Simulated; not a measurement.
## LiGaO2 (Pna2_1): converging the G0W0 gap

Wanted: a G0W0 gap for LiGaO2 (Pna2_1) that is converged in bands and cutoff, or an estimate of the limit.

Method: G0W0 on LDA, plane waves, PAW; PAW set soft_1.

## (1) Starting point

It takes space group Pna2_1 (No. 33, orthorhombic). Conventional cell: a = 5.395 Å, b = 6.367 Å, c = 5.005 Å, α = 90.00°, β = 90.00°, γ = 90.00°. Nearest to Li lie 4 O at 1.92 to 2.02 Å. Nearest to Ga lie 4 O at 1.83 to 1.85 Å. Nearest to O lie 2 Ga at 1.84 to 1.85 Å and 2 Li at 1.97 to 2.02 Å. Nearest to O lie 2 Ga at 1.83 to 1.85 Å and 2 Li at 1.92 to 2.02 Å. Farther neighbours and most contacts between anions are not listed.

Structure file:

```cif
data_structure
_symmetry_space_group_name_H-M 'P 1'
_symmetry_Int_Tables_number 1
_cell_length_a 5.3950
_cell_length_b 6.3670
_cell_length_c 5.0050
_cell_angle_alpha 90.000
_cell_angle_beta 90.000
_cell_angle_gamma 90.000
_cell_volume 171.92
loop_
_atom_site_label
_atom_site_type_symbol
_atom_site_fract_x
_atom_site_fract_y
_atom_site_fract_z
_atom_site_occupancy
Li1 Li 0.41800 0.12800 0.51000 1
Li2 Li 0.58200 0.87200 0.01000 1
Li3 Li 0.08200 0.62800 0.01000 1
Li4 Li 0.91800 0.37200 0.51000 1
Ga5 Ga 0.08226 0.12627 0.00000 1
Ga6 Ga 0.91774 0.87373 0.50000 1
Ga7 Ga 0.41774 0.62627 0.50000 1
Ga8 Ga 0.58226 0.37373 0.00000 1
O9 O 0.06820 0.11170 0.36950 1
O10 O 0.93180 0.88830 0.86950 1
O11 O 0.43180 0.61170 0.86950 1
O12 O 0.56820 0.38830 0.36950 1
O13 O 0.40690 0.13760 0.89370 1
O14 O 0.59310 0.86240 0.39370 1
O15 O 0.09310 0.63760 0.39370 1
O16 O 0.90690 0.36240 0.89370 1
```

The cell and positions come from the Crystallography Open Database and are kept as given unless a step says otherwise.

## (2) 154 empty bands, screening to 54 eV

Now the one-shot GW correction: screening in the RPA, then the self-energy of the levels asked for. This step takes PAW set soft_1 files.

input.yaml

```yaml
crystal:
  lattice:
    - [5.395, 0.0, 0.0]
    - [0.0, 6.367, 0.0]
    - [0.0, 0.0, 5.005]
  atoms:
    - { symbol: Li, position: [0.418, 0.128, 0.51] }
    - { symbol: Li, position: [0.582, 0.872, 0.01] }
    - { symbol: Li, position: [0.082, 0.628, 0.01] }
    - { symbol: Li, position: [0.918, 0.372, 0.51] }
    - { symbol: Ga, position: [0.08226, 0.12627, 0.0] }
    - { symbol: Ga, position: [0.91774, 0.87373, 0.5] }
    - { symbol: Ga, position: [0.41774, 0.62627, 0.5] }
    - { symbol: Ga, position: [0.58226, 0.37373, 0.0] }
    - { symbol: O, position: [0.0682, 0.1117, 0.3695] }
    - { symbol: O, position: [0.9318, 0.8883, 0.8695] }
    - { symbol: O, position: [0.4318, 0.6117, 0.8695] }
    - { symbol: O, position: [0.5682, 0.3883, 0.3695] }
    - { symbol: O, position: [0.4069, 0.1376, 0.8937] }
    - { symbol: O, position: [0.5931, 0.8624, 0.3937] }
    - { symbol: O, position: [0.0931, 0.6376, 0.3937] }
    - { symbol: O, position: [0.9069, 0.3624, 0.8937] }
kpoints:
  mp_grid: { grid: [4, 2, 4] }
hamiltonian:
  xc: lda
  pseudopotentials: { kind: paw, paw: { folder: soft_1 }, xc_functional: pbe }
scf:
  occupations: { method: fixed }
gw:
  n_empty_bands: 154
  ecut_chi: 54
  qp_bands: [v4, c4]
  qp_kpoints: band_edges
  screening: { model: contour_deformation }
```

Command:

```bash
> dft run input.yaml --threads 3 --pin off --max-ram 92160MiB --backend cuda --events-out ev --progress --plain --runs-dir out --devices 1 --max-vram 13GiB
```

Numbers of over 12 decimals in the logs are rounded to 6 here.

The program printed:

```text
GPUs: using 1 of 1 available (devices: 1).
Engine: dft, x86_64-unknown-linux-gnu
Pseudopotentials: kind: paw
Pseudopotential: Li, paw, valence charge 3, recommended cutoff 420 eV (normal), soft_1/Li.paw
Pseudopotential: Ga, paw, valence charge 13, recommended cutoff 420 eV (normal), soft_1/Ga.paw
Pseudopotential: O, paw, valence charge 6, recommended cutoff 420 eV (normal), soft_1/O.paw
Functional definition: SPW92
  exchange = slater_x
  correlation = pw_c
device memory: the entry about to start is reckoned to put 3.7 GiB on a device that reports 42.2 GiB free (of which the cap on the GPU budget leaves the run 13.0 GiB)
GPU FFT provider: cuFFT
GPU libraries: cuBLAS 13.8.2, cuFFT 12.4.0, cuSOLVER 12.3.4
Crystal: 16 atoms, lattice volume = 171.922 Å³
Basis set: ecut = 420 eV, 3371 PW (Γ)
Bands: 72, of which v1, the nominal top of the filled ones, is band 56 counted from 1 (55 counted from 0)
Symmetry: 4 space group operations
Space group: Pna21 (ITA 33), of the structure as read, at distance tolerance 5.6e-5 Å
k-points: 18 of 32 (time reversal used)
Non-local potential: Li, projectors of the file, l = 0: 3, l = 1: 2, l = 2: 1
Non-local potential: Ga, projectors of the file, l = 0: 2, l = 1: 2, l = 2: 3, l = 3: 1
Non-local potential: O, projectors of the file, l = 0: 2, l = 1: 2, l = 2: 1
PAW form: soft (Blöchl's): semilocal exchange-correlation on the pseudo side does not see the compensation charge
PAW frozen core: Ga, regenerated for the run's functional, and the local potential with it (the file was generated under x = pbe(κ = 0.804, μ = 0.219515), c = pbe(β = 0.066725))
PAW frozen core: O, regenerated for the run's functional, and the local potential with it (the file was generated under x = pbe(κ = 0.804, μ = 0.219515), c = pbe(β = 0.066725))
PAW one-centre angular grid: Li, 110 points (default); XC on 64 Gauss nodes
PAW one-centre angular grid: Ga, 590 points (default); XC on 64 Gauss nodes
PAW one-centre angular grid: O, 110 points (default); XC on 64 Gauss nodes
Initial density: superposition of atomic densities (chi_scale 0.1, normalization cell, long waves kept (reshape's long-wave potential 0.03 eV rms))
Initial wavefunctions: pseudopotential atomic-orbital guess
GPU buffer pool allocated for 64800 grid points (all kernels)
GPU transforms: local potential and band sums: pruned to the plane-wave sphere, on 40×45×36
Functional: x = slater, c = lda
SCF iter   1: F=—  HF=-20094.356357 eV  |F-HF|=—  |Δ(HF+E_count)|=         —  Δρ=1.14e-1  dr2=1.08e1  ethr=3.10e-3  ⟨swp⟩=4.8  Hψ=3938  notcnv=0  defer=241
preconditioner: auto → Resta (q_TF=auto, 2.540 Å⁻¹)  ε∞=3.4  [insulator: Δε(μ)=3.937 eV  Ē_g=18.521 eV  n_scr=44 (ndim 8)  ℏωp=28.9 eV  f_vac=0.000  ε∞_Penn≈3.4]
SCF iter   2: F=—  HF=-20091.071029 eV  |F-HF|=—  |Δ(HF+E_count)|=    3.29e0  Δρ=4.73e-2  dr2=2.12e0  ethr=3.10e-3  ⟨swp⟩=2.1  Hψ=2390  notcnv=0  defer=207
SCF iter   3: F=—  HF=-20090.136689 eV  |F-HF|=—  |Δ(HF+E_count)|=   9.34e-1  Δρ=1.49e-2  dr2=3.06e-1  ethr=1.89e-3  ⟨swp⟩=2.0  Hψ=1965  notcnv=0  defer=244
SCF iter   4: F=—  HF=-20090.005454 eV  |F-HF|=—  |Δ(HF+E_count)|=   1.31e-1  Δρ=5.16e-3  dr2=3.43e-2  ethr=2.74e-4  ⟨swp⟩=2.0  Hψ=2149  notcnv=0  defer=248
SCF iter   5: F=—  HF=-20090.024500 eV  |F-HF|=—  |Δ(HF+E_count)|=   1.90e-2  Δρ=3.73e-3  dr2=1.61e-2  ethr=3.06e-5  ⟨swp⟩=2.1  Hψ=2072  notcnv=0  defer=250
SCF iter   6: F=—  HF=-20090.019698 eV  |F-HF|=—  |Δ(HF+E_count)|=   4.80e-3  Δρ=5.53e-4  dr2=2.59e-4  ethr=1.44e-5  ⟨swp⟩=2.0  Hψ=2085  notcnv=0  defer=250
SCF iter   7: F=—  HF=-20090.020042 eV  |F-HF|=—  |Δ(HF+E_count)|=   3.44e-4  Δρ=1.19e-4  dr2=1.74e-5  ethr=2.31e-7  ⟨swp⟩=2.0  Hψ=1846  notcnv=0  defer=191
SCF iter   8: F=—  HF=-20090.020044 eV  |F-HF|=—  |Δ(HF+E_count)|=   2.34e-6  Δρ=7.57e-5  dr2=7.73e-6  ethr=1.55e-8  ⟨swp⟩=2.1  Hψ=2094  notcnv=0  defer=167
SCF iter   9: F=—  HF=-20090.020043 eV  |F-HF|=—  |Δ(HF+E_count)|=   1.57e-6  Δρ=1.58e-5  dr2=3.43e-7  ethr=6.90e-9  ⟨swp⟩=2.1  Hψ=1712  notcnv=0  defer=167
SCF iter  10: F=-20090.020043 eV  HF=-20090.020043 eV  |F-HF|=1.46e-9  |Δ(HF+E_count)|=   6.40e-8  Δρ=2.23e-6  dr2=8.25e-9  ethr=8.93e-11  ⟨swp⟩=10.7  Hψ=4879  notcnv=0
SCF 1 converged in 10 iterations: F = -20090.020043 eV  dr2 = 8.25e-9
  greatest PAW one-centre occupation: 1.000 electrons in one spin orbital (limit 2), on the Li atom at site 2 (counted from 0), in its partial waves of l = 0
device memory: the entry about to start is reckoned to put 4.6 GiB (of the 4.7 GiB reckoned in all, the device holds 0.1 GiB already) on a device that reports 36.1 GiB free (of which the cap on the GPU budget leaves the run 12.9 GiB)
NSCF: frozen V_eff on 18 k-points
the band table was solved once the SCF had ended and its energy, with any forces and stress, was formed, with the checks that follow a solve (4756 applications of the Hamiltonian). They found nothing against the state; the energy, forces and stress were not computed again (output.eigenvalues in the input reference)
device memory: the entry about to start is reckoned to put 4.7 GiB on a device that reports 36.2 GiB free (of which the cap on the GPU budget leaves the run 13.0 GiB)
NSCF: frozen V_eff on 18 k-points
G₀W₀ screening: q 1/18
[... further progress lines ...]
SCF converged after 10 iterations
Free energy (F): -20090.020043 eV
Harris-Foulkes:  -20090.020043 eV  (|F-HF|=1.46e-9)
Internal energy: -20090.020043 eV  (E = F + TS)
E sigma→0 (E₀):  -20090.020043 eV
Fermi energy:    4.344365 eV
--- Per-component energies (eV) ---
  E_band       = -679.166844
  E_kinetic    = 1860.941823
  E_local      = -9749.929457  (includes V_loc(G=0)·N_el)
  E_nonlocal   = 15.192018
  E_hartree    = 5153.041335
  E_xc         = -848.458352
  E_vxc        = -993.842491  (∫ρ·V_xc dr)
  E_paw        = -8995.643835  (= ΣΔE_a)
  E_vpaw       = -2117.616494  (= ΣTr[D̂ρ^β])
  E_aug_tail   = 0.006507  (compensation charges beyond the density's cutoff)
  E_ewald      = -7532.859378
  E_core_change = 7.689297  (= ΣΔE_core)
  E_smearing   = -0.000000  (= −TS)
  E_closure    = -0.000000  (closes the sum)
  Σ components = -20090.020043   (vs F -20090.020043, Δ=0.00e0)
--- Band table (eV; the first three rows and the last of 18) ---
  k-point 0: bands = [... 52 lower, 3.9018, 4.2866, 4.3185, 4.3444, 7.7086, 10.9211, 11.4029, 12.4035, ... 12 higher]
  k-point 1: bands = [... 52 lower, 3.9422, 3.9529, 4.1997, 4.2474, 8.4688, 10.6380, 11.1339, 12.1877, ... 12 higher]
  k-point 2: bands = [... 52 lower, 4.0221, 4.0221, 4.0809, 4.0809, 9.7794, 9.7794, 11.4784, 11.4784, ... 12 higher]
  k-point 17: bands = [... 52 lower, 3.8825, 3.8825, 3.8903, 3.8903, 11.0326, 11.0326, 11.1370, 11.1370, ... 12 higher]
--- G₀W₀: contour deformation, 6 samples at zero and on the imaginary axis and 2 off it, 32 q-points, 154 empty bands' worth ---
  eigenvalues of the whole cell's RPA ε∞ on this k-mesh (on a slab, of 1 + 4πα/V) = 3.2246, 3.2778, 3.3026; static W/v taken at q = 0 is 0.307263
  bands read: the sum over 210 bands ends inside a degenerate multiplet in 1 slot, whose members it reads at an even weight; the widest, k=14: bands 209 to 212 (counted from 1) at 2/4 each
  gw.qp_kpoints: band_edges: 18 of 18 stored k-points solved, in 1 pass; an edge of the gap read off the rows below is read off those points alone
    ik  band        ε_KS         Σx   Σc(E_QP)       V_xc       Z   E_QP_lin       E_QP  E_QP is
     0    53      3.9018   -26.3944     5.0217   -20.5428  0.7656     3.0610     3.0718  root
     0    54      4.2866   -27.6494     4.7181   -22.2034  0.7745     3.5514     3.5587  root
     0    55      4.3185   -27.6376     4.6604   -22.2667  0.7754     3.6013     3.6080  root
     0    56      4.3444   -27.5823     4.6799   -22.2200  0.7751     3.6558     3.6620  root
     0    57      7.7086   -10.3739    -3.2102   -14.9772  0.8337     9.1188     9.1018  root
     0    58     10.9211   -11.3796    -3.8663   -17.3339  0.8167    13.0709    13.0090  root
     0    59     11.4029   -11.8116    -4.0005   -17.9752  0.8090    13.6409    13.5661  root
     0    60     12.4035    -7.6970    -3.8868   -13.2002  0.8246    14.0573    14.0198  root
     1    53      3.9422   -26.6246     4.9242   -20.8928  0.7680     3.1247     3.1346  root
     1    54      3.9529   -26.2905     5.0150   -20.4821  0.7659     3.1497     3.1595  root
     1    55      4.1997   -27.4874     4.7459   -21.9978  0.7735     3.4482     3.4559  root
     1    56      4.2474   -27.4959     4.7016   -22.0665  0.7744     3.5124     3.5197  root
     1    57      8.4688   -11.2261    -3.1571   -15.9154  0.8266    10.0238    10.0010  root
     1    58     10.6380   -10.8786    -3.8376   -16.7076  0.8184    12.6842    12.6294  root
     1    59     11.1339    -9.5396    -3.8883   -15.2763  0.8252    13.0272    12.9823  root
     1    60     12.1877    -7.7985    -3.8643   -13.2789  0.8254    13.8400    13.8038  root
     2    53      4.0221   -26.8740     4.8670   -21.2275  0.7698     3.2336     3.2426  root
     2    54      4.0221   -26.8740     4.8670   -21.2275  0.7698     3.2336     3.2426  root
     2    55      4.0809   -27.1114     4.7986   -21.5473  0.7716     3.3070     3.3155  root
     2    56      4.0809   -27.1114     4.7986   -21.5473  0.7716     3.3070     3.3155  root
     2    57      9.7794   -11.1059    -3.5401   -16.4343  0.8197    11.6083    11.5676  root
     2    58      9.7794   -11.1059    -3.5401   -16.4343  0.8197    11.6083    11.5676  root
     2    59     11.4784    -8.3990    -3.8528   -13.9340  0.8293    13.1962    13.1605  root
     2    60     11.4784    -8.3990    -3.8528   -13.9340  0.8293    13.1962    13.1605  root
[...]
17    53      3.8825   -25.9721     5.0135   -20.1462  0.7651     3.0597     3.0702  root
    17    54      3.8825   -25.9721     5.0135   -20.1462  0.7651     3.0597     3.0702  root
    17    55      3.8903   -26.2843     4.9175   -20.5706  0.7674     3.0844     3.0942  root
    17    56      3.8903   -26.2843     4.9175   -20.5706  0.7674     3.0844     3.0942  root
    17    57     11.0326   -10.5212    -3.8386   -16.2695  0.8149    12.9962    12.9423  root
    17    58     11.0326   -10.5212    -3.8386   -16.2695  0.8149    12.9962    12.9423  root
    17    59     11.1370   -10.5252    -3.8377   -16.2842  0.8139    13.1142    13.0583  root
    17    60     11.1370   -10.5252    -3.8377   -16.2842  0.8139    13.1142    13.0583  root
```

Wall time 31 s (1 × NVIDIA H100 80GB HBM3 (shared by 6 runs) with 3 threads of AMD EPYC 7R13 (Zen 3), shared host); peak memory 1.4 GiB.

In the SCF lines HF is the Harris–Foulkes energy and dr2 the Hartree energy of the density residual, in eV; the loop may stop once dr2 is under the threshold and the program's other checks hold. Hψ counts applications of the Hamiltonian.

This step gave:

- bands summed: 210
- RPA ε∞ on this mesh (eigenvalues): 3.225, 3.278, 3.303
- plane waves in the screening matrix: 145
- q-points in the mesh: 32
- G0W0 gap on the mesh: 5.440 eV
- k of the valence top: 0, 0, 0
- k of the conduction bottom: 0, 0, 0
- starting gap on the mesh: 3.364 eV
- Z at the valence top: 0.7751
- Z at the conduction bottom: 0.8337
- least direct G0W0 gap on the computed points: 5.440 eV

The gap on the mesh goes from 3.36 eV to 5.44 eV, a correction of +2.08 eV. Between the two edge states, bare exchange in place of the xc potential would open the gap by 9.97 eV, and correlation takes back 7.89 eV.

## (3) 438 empty bands, screening to 108 eV

Another rung: the empty bands reach about as high as the screening cutoff, so the two stay in balance.

Edit input.yaml of step 2 so:

```diff
@@ -30,4 +30,4 @@
 gw:
-  n_empty_bands: 154
-  ecut_chi: 54
+  n_empty_bands: 438
+  ecut_chi: 108
   qp_bands: [v4, c4]
```

The program printed:

```text
GPUs: using 1 of 1 available (devices: 1).
[...]
GPU FFT provider: cuFFT
GPU libraries: cuBLAS 13.8.2, cuFFT 12.4.0, cuSOLVER 12.3.4
Crystal: 16 atoms, lattice volume = 171.922 Å³
Basis set: ecut = 420 eV, 3371 PW (Γ)
Bands: 72, of which v1, the nominal top of the filled ones, is band 56 counted from 1 (55 counted from 0)
Symmetry: 4 space group operations
[...]
k-points: 18 of 32 (time reversal used)
[...]
GPU buffer pool allocated for 64800 grid points (all kernels)
[...]
SCF iter   1: F=—  HF=-20094.356357 eV  |F-HF|=—  |Δ(HF+E_count)|=         —  Δρ=1.14e-1  dr2=1.08e1  ethr=3.10e-3  ⟨swp⟩=4.8  Hψ=3938  notcnv=0  defer=241
[...]
SCF iter  10: F=-20090.020043 eV  HF=-20090.020043 eV  |F-HF|=1.46e-9  |Δ(HF+E_count)|=   6.40e-8  Δρ=2.23e-6  dr2=8.25e-9  ethr=8.93e-11  ⟨swp⟩=10.7  Hψ=4879  notcnv=0
SCF 1 converged in 10 iterations: F = -20090.020043 eV  dr2 = 8.25e-9
[...]
NSCF: frozen V_eff on 18 k-points
[...]
G₀W₀ screening: q 1/18
[... further progress lines ...]
SCF converged after 10 iterations
Free energy (F): -20090.020043 eV
[...]
Internal energy: -20090.020043 eV  (E = F + TS)
E sigma→0 (E₀):  -20090.020043 eV
Fermi energy:    4.344365 eV
[...]
--- Band table (eV; the first three rows and the last of 18) ---
  k-point 0: bands = [... 52 lower, 3.9018, 4.2866, 4.3185, 4.3444, 7.7086, 10.9211, 11.4029, 12.4035, ... 12 higher]
  k-point 1: bands = [... 52 lower, 3.9422, 3.9529, 4.1997, 4.2474, 8.4688, 10.6380, 11.1339, 12.1877, ... 12 higher]
  k-point 2: bands = [... 52 lower, 4.0221, 4.0221, 4.0809, 4.0809, 9.7794, 9.7794, 11.4784, 11.4784, ... 12 higher]
  k-point 17: bands = [... 52 lower, 3.8825, 3.8825, 3.8903, 3.8903, 11.0326, 11.0326, 11.1370, 11.1370, ... 12 higher]
[...]
0    53      3.9018   -26.3944     4.8331   -20.5428  0.7605     2.8672     2.8833  root
     0    54      4.2866   -27.6494     4.5198   -22.2034  0.7684     3.3490     3.3605  root
     0    55      4.3185   -27.6376     4.4641   -22.2667  0.7693     3.4009     3.4117  root
     0    56      4.3444   -27.5823     4.4703   -22.2200  0.7691     3.4421     3.4524  root
     0    57      7.7086   -10.3739    -3.3608   -14.9772  0.8291     8.9634     8.9511  root
     0    58     10.9211   -11.3796    -4.1915   -17.3339  0.8121    12.7234    12.6839  root
     0    59     11.4029   -11.8116    -4.3318   -17.9752  0.8039    13.2823    13.2348  root
     0    60     12.4035    -7.6970    -4.1157   -13.2002  0.8234    13.8158    13.7908  root
[...]
17    57     11.0326   -10.5212    -4.1134   -16.2695  0.8109    12.7026    12.6675  root
    17    58     11.0326   -10.5212    -4.1134   -16.2695  0.8109    12.7026    12.6675  root
    17    59     11.1370   -10.5252    -4.1135   -16.2842  0.8097    12.8190    12.7825  root
    17    60     11.1370   -10.5252    -4.1135   -16.2842  0.8097    12.8190    12.7825  root
```

It took 40 s on 1 × NVIDIA H100 80GB HBM3 (shared by 6 runs) with 3 threads; peak memory 2.3 GiB.

This step gave:

```
bands summed                                 : 494
RPA ε∞ on this mesh (eigenvalues)            : 3.204, 3.257, 3.280
plane waves in the screening matrix          : 443
q-points in the mesh                         : 32
G0W0 gap on the mesh                         : 5.499 eV
k of the valence top                         : 0, 0, 0
k of the conduction bottom                   : 0, 0, 0
starting gap on the mesh                     : 3.364 eV
Z at the valence top                         : 0.7691
Z at the conduction bottom                   : 0.8291
least direct G0W0 gap on the computed points : 5.499 eV
```

Against the run with 4×2×4 mesh, 154 empty bands, screening to 54 eV, PAW set soft_1 files, the gap moves by +0.06 eV.

## (4) 942 empty bands, screening to 180 eV

Edit input.yaml of step 3 so:

```diff
@@ -30,4 +30,4 @@
 gw:
-  n_empty_bands: 438
-  ecut_chi: 108
+  n_empty_bands: 942
+  ecut_chi: 180.0
   qp_bands: [v4, c4]
```

The program printed:

```text
GPUs: using 1 of 1 available (devices: 1).
[...]
GPU FFT provider: cuFFT
GPU libraries: cuBLAS 13.8.2, cuFFT 12.4.0, cuSOLVER 12.3.4
Crystal: 16 atoms, lattice volume = 171.922 Å³
Basis set: ecut = 420 eV, 3371 PW (Γ)
Bands: 72, of which v1, the nominal top of the filled ones, is band 56 counted from 1 (55 counted from 0)
Symmetry: 4 space group operations
[...]
k-points: 18 of 32 (time reversal used)
[...]
0    60     12.4035    -7.6970    -4.2250   -13.2002  0.8230    13.7019    13.6815  root
[...]
17    57     11.0326   -10.5212    -4.2770   -16.2695  0.8092    12.5309    12.5040  root
    17    58     11.0326   -10.5212    -4.2770   -16.2695  0.8092    12.5309    12.5040  root
    17    59     11.1370   -10.5252    -4.2778   -16.2842  0.8080    12.6462    12.6183  root
    17    60     11.1370   -10.5252    -4.2778   -16.2842  0.8080    12.6462    12.6183  root
[key lines of the parts left out:]
SCF converged after 10 iterations
Free energy (F): -20090.020043 eV
Fermi energy:    4.344365 eV
```

Run time: 2.7 min. Hardware: 1 × NVIDIA H100 80GB HBM3 (shared by 6 runs) with 3 threads; peak memory 4.9 GiB.

This step gave:

* bands summed: 998
* RPA ε∞ on this mesh (eigenvalues): 3.190, 3.239, 3.266
* plane waves in the screening matrix: 929
* G0W0 gap on the mesh: 5.613 eV
* k of the valence top: 0, 0, 0
* k of the conduction bottom: 0, 0, 0
* starting gap on the mesh: 3.364 eV
* least direct G0W0 gap on the computed points: 5.613 eV

Against the run with 4×2×4 mesh, 438 empty bands, screening to 108 eV, PAW set soft_1 files, the gap moves by +0.11 eV.

(Part 1 of 2 ends here.)

[Paths, hosts, dates, memory and timing lines, banners, echoed tables and standing remarks are left out of the program output.]

[Logs are printed without paths, hosts, clocks, repeated set-up lines and the standing remarks that a program may print on its own settings, such as how far it seeks lower states.]

[Runs of the session that timed out or met a known fault of the program may be left out.]

[Cells called generated may have been cut or substituted from an entry of the Crystallography Open Database or the Materials Project.]

[Hosts, paths, dates, database ids (printed as entryN), source tags and the programs' standing remarks are cut or masked in the printed files.]
